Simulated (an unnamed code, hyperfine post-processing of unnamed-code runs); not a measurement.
# FeClO: muon sites and local fields, part 2 of 2

Wanted: stable muon positions in FeClO, their energies and the fields they feel. The muon is a hydrogen atom in the runs.

unnamed code; PBE+U Fe 4 eV.

So far. Step 4 (Start at (0.214, 0.755, 0.478), cell charge +1): Nearest to the muon at the end: Cl 1.39 Å, Cl 1.86 Å, Cl 2.97 Å, Cl 2.99 Å, Fe 3.07 Å, Cl 3.19 Å. Contact field 0.123 T.

The database entry behind the starting cell differs from later determinations by our own check (an axis about 3.3 % short against later determinations), so it need not match the best structure at ambient conditions.

**5. Start at (0.567, 0.902, 0.970), cell charge +1**

Level of this step: DFT, PBE+U, plane-wave PAW, PAW set soft_2, collinear spin, scalar-relativistic (unnamed code).

The muon is put 0.91 Å from its nearest atom, a rough guess at a bonding site. The cell has one electron fewer, as for a bare positive muon.

input.yaml

```yaml
crystal:
  lattice:
    - [-6.6, 0.0, 0.0]
    - [0.0, 7.5, 0.0]
    - [3.3, -3.75, -7.65]
  atoms:
    - { symbol: Fe, position: [0.7985, 0.5485, 0.097], spin: 3.7 }
    - { symbol: Fe, position: [0.7985, 0.0485, 0.097], spin: -3.7 }
    - { symbol: Fe, position: [0.2985, 0.5485, 0.097], spin: 3.7 }
    - { symbol: Fe, position: [0.2985, 0.0485, 0.097], spin: -3.7 }
    - { symbol: Fe, position: [0.4515, 0.2015, 0.903], spin: 3.7 }
    - { symbol: Fe, position: [0.4515, 0.7015, 0.903], spin: -3.7 }
    - { symbol: Fe, position: [0.9515, 0.2015, 0.903], spin: 3.7 }
    - { symbol: Fe, position: [0.9515, 0.7015, 0.903], spin: -3.7 }
    - { symbol: Cl, position: [0.1525, 0.6525, 0.305] }
    - { symbol: Cl, position: [0.1525, 0.1525, 0.305] }
    - { symbol: Cl, position: [0.6525, 0.6525, 0.305] }
    - { symbol: Cl, position: [0.6525, 0.1525, 0.305] }
    - { symbol: Cl, position: [0.0975, 0.0975, 0.695] }
    - { symbol: Cl, position: [0.0975, 0.5975, 0.695] }
    - { symbol: Cl, position: [0.5975, 0.0975, 0.695] }
    - { symbol: Cl, position: [0.5975, 0.5975, 0.695] }
    - { symbol: O, position: [0.4585, 0.9585, 0.917] }
    - { symbol: O, position: [0.4585, 0.4585, 0.917] }
    - { symbol: O, position: [0.9585, 0.9585, 0.917] }
    - { symbol: O, position: [0.9585, 0.4585, 0.917] }
    - { symbol: O, position: [0.7915, 0.7915, 0.083] }
    - { symbol: O, position: [0.7915, 0.2915, 0.083] }
    - { symbol: O, position: [0.2915, 0.7915, 0.083] }
    - { symbol: O, position: [0.2915, 0.2915, 0.083] }
    - { symbol: H, position: [0.5665, 0.9023, 0.96971] }
magnetization:
  spin_polarized: true
total_charge: 1
kpoints:
  mp_grid: { grid: [2, 2, 2] }
scf:
  lower_state_search: "off"
  occupations: { method: fermi_dirac, width: 0.05 }
hamiltonian:
  xc: pbe
  hubbard: [{ species: Fe, l: d, u_eff: 4 }]
output:
  efg:
    contact_densities: true
    quadrupole_moments_barn: { Cl: -0.08112, O: -0.02558 }
  forces: true
# [... lines on directions and stored grids left out ...]
relax:
  f_tol: 0.03
  max_steps: 35
```

Started as:

```
dft run input.yaml --threads 4 --pin off --max-ram 8192MiB --backend cpu --events-out ev --progress --plain --runs-dir out
```

Numbers of over 12 decimals in the logs are rounded to 6 here.

Output:

```text
[...]
Crystal: 25 atoms, lattice volume = 378.675 Å³
Basis set: ecut = 420 eV, 7407 PW (Γ), exchange–correlation on 90×108×128 points (8 copies of the dense FFT grid, shifted against one another)
Bands: 157, of which v1, the nominal top of the filled ones, is band 116 counted from 1 (115 counted from 0)
Symmetry: 1 space group operations
[...]
k-points: 8
[...]
Starting moments: Σ|m| = 29.6 μB on 8 of 25 sites
[...]
SCF iter   1: F=—  HF=-49048.240111 eV  |F-HF|=—  |Δ(HF+E_count)|=         —  Δρ=2.08e-1 (↑2.08e-1 ↓1.82e-1)  dr2=7.10e2  dr2_m=3.25e1  M=1.070 μB ∫|m|=14.423 μB  β_m=0.30  ethr=3.10e-3  ⟨swp⟩=6.0  Hψ=10082  notcnv=0  defer=160
[...]
- { symbol: Fe, position: [0.942200, 0.688136, 0.887456] }
    - { symbol: Cl, position: [0.181261, 0.673026, 0.360294] }
    - { symbol: Cl, position: [0.161250, 0.175669, 0.362713] }
    - { symbol: Cl, position: [0.677411, 0.674914, 0.358909] }
    - { symbol: Cl, position: [0.661153, 0.163625, 0.338170] }
    - { symbol: Cl, position: [0.075154, 0.085624, 0.662708] }
    - { symbol: Cl, position: [0.074355, 0.574131, 0.661626] }
    - { symbol: Cl, position: [0.580816, 0.095395, 0.661413] }
    - { symbol: Cl, position: [0.582740, 0.561043, 0.660797] }
    - { symbol: O, position: [0.492940, 0.943818, 0.893543] }
    - { symbol: O, position: [0.475617, 0.482327, 0.965923] }
    - { symbol: O, position: [0.971871, 0.978383, 0.958095] }
    - { symbol: O, position: [0.990678, 0.481953, 0.968616] }
    - { symbol: O, position: [0.775139, 0.772211, 0.058573] }
    - { symbol: O, position: [0.772054, 0.276384, 0.058578] }
    - { symbol: O, position: [0.285218, 0.785370, 0.059073] }
    - { symbol: O, position: [0.287661, 0.263301, 0.058894] }
    - { symbol: H, position: [0.535667, 0.894991, 0.792066] }
[key lines of the parts left out:]
SCF converged after 7 iterations
Magnetization: 0.0000 μB (116.0000 up, 116.0000 down)
Free energy (F): -49033.955765 eV
Fermi energy:    6.961739 eV
```

It took 6.3 min on 4 threads of Arm Neoverse V2, shared host; peak memory 2.1 GiB; 25 min of CPU time.

Relaxation path:

```csv
step,energy less that of the first step (eV),largest force component (eV/Å)
1,0.0000,7.0230
2,-3.9276,3.5386
3,-6.5195,1.2168
4,-7.3894,0.5327
5,-7.4931,0.4425
6,-7.5682,0.3731
7,-7.6071,1.0502
8,-7.5799,2.0831
9,-7.6434,0.2443
10,-7.6667,0.4569
11,-7.7077,0.7744
12,-7.7762,1.3176
13,-7.8844,1.7746
14,-8.0310,1.8421
15,-8.2280,0.4454
16,-8.2160,0.4825
17,-8.2505,0.1122
18,-8.1952,0.5558
19,-8.2537,0.0358
20,-8.2539,0.0144
```

Relaxation steps 8, 16, 18 were tried and not accepted.

The atoms that moved most (Å):

```csv
atom,dx,dy,dz,length
H25,-0.383,0.611,1.359,1.539
Cl10,0.133,-0.043,-0.442,0.463
Fe4,0.215,-0.025,-0.393,0.449
Cl9,-0.007,-0.053,-0.423,0.426
Cl11,0.013,-0.034,-0.412,0.414
O20,-0.042,-0.018,-0.395,0.397
O18,0.048,-0.005,-0.374,0.377
O17,-0.305,-0.022,0.179,0.354
```

Final coordinates:

```xyz
25
Lattice="-6.6000 0.0000 0.0000 0.0000 7.5000 0.0000 3.3000 -3.7500 -7.6500" Properties=species:S:1:pos:R:3 pbc="T T T"
Fe   -4.9509    3.7214   -1.0780
Fe   -4.9326   -0.0300   -0.9588
Fe   -1.6427    3.7235   -1.0579
Fe   -1.4346   -0.0249   -1.1353
Fe    0.0675   -1.7946   -6.7658
Fe    0.0515    1.7565   -6.7289
Fe   -3.2767   -1.8704   -6.7726
Fe   -3.2899    1.8331   -6.7890
Cl   -0.0074    3.6966   -2.7562
Cl    0.1327   -0.0427   -2.7748
Cl   -3.2865    3.7159   -2.7457
Cl   -3.2476   -0.0410   -2.5870
Cl    1.6909   -1.8430   -5.0697
Cl    1.6926    1.8249   -5.0614
Cl   -1.6507   -1.7648   -5.0598
Cl   -1.6655    1.7298   -5.0551
O    -0.3047    3.7279   -6.8356
O     0.0485   -0.0048   -7.3893
O    -3.2526    3.7450   -7.3294
O    -3.3420   -0.0177   -7.4099
O    -4.9226    5.5719   -0.4481
O    -4.9022    1.8532   -0.4481
O    -1.6875    5.6688   -0.4519
O    -1.7042    1.7539   -0.4505
H    -0.9216    3.7422   -6.0593
```

Nearest to the muon at the end: O 0.99 Å, Fe 2.31 Å, Fe 2.31 Å, Cl 2.35 Å, Cl 2.37 Å, Fe 2.65 Å. Contact field -0.040 T.

Local field by direction of the up moments, on the Cartesian axes of the input's lattice (dipolar tensor of the spin density, contact field, Lorentz field 0.000 T):

```csv
moments along,dipolar field (T),|B| (T),precession (MHz)
x,"-0.002, 0.374, -0.075",0.383,52.0
y,"0.374, 0.382, -0.572",0.764,103.5
z,"-0.075, -0.572, -0.380",0.714,96.7
```

The relaxation ends 330 meV an atom lower, with a largest force component of 0.014 eV/Å.

**6. The sites together**

```csv
start,cell charge,energy above the lowest of this charge (eV),nearest atoms (Å),contact field (T),"precession, moments along x, y, z (MHz)"
1,+1,0.53,"Cl 1.46, Cl 1.73",-0.002,"3.4, 70.6, 70.0"
2,+1,0.66,"Cl 1.39, Cl 1.86",0.123,"21.2, 88.3, 102.5"
3,+1,0.00,"O 0.99, Fe 2.31",-0.040,"52.0, 103.5, 96.7"
```

**7. Results**

* lowest site found: O 0.99, Fe 2.31 Å; precession 52.0, 103.5, 96.7 MHz for moments along x, y, z

What this shows: The positive muon binds to one O at 0.99 Å. With the assumed pattern its spin would precess in zero field at 52, 104 or 97 MHz for moments along x, y or z. The field hangs on the pattern, which need not be the crystal's real order. Only a few starting points were tried, so a lower site may exist. The muon is held at rest: its zero-point motion, several tenths of an eV, can reorder sites and changes contact couplings. A charged cell sits in a uniform background, and the muon's images lie only 6.6 Å apart, which can shift site energies by tenths of an eV.

[Logs are printed without paths, hosts, clocks, repeated set-up lines and the standing remarks that a program may print on its own settings, such as how far it seeks lower states.]

[Hosts, paths, dates, database ids (printed as entryN), source tags and the programs' standing remarks are cut or masked in the printed files.]
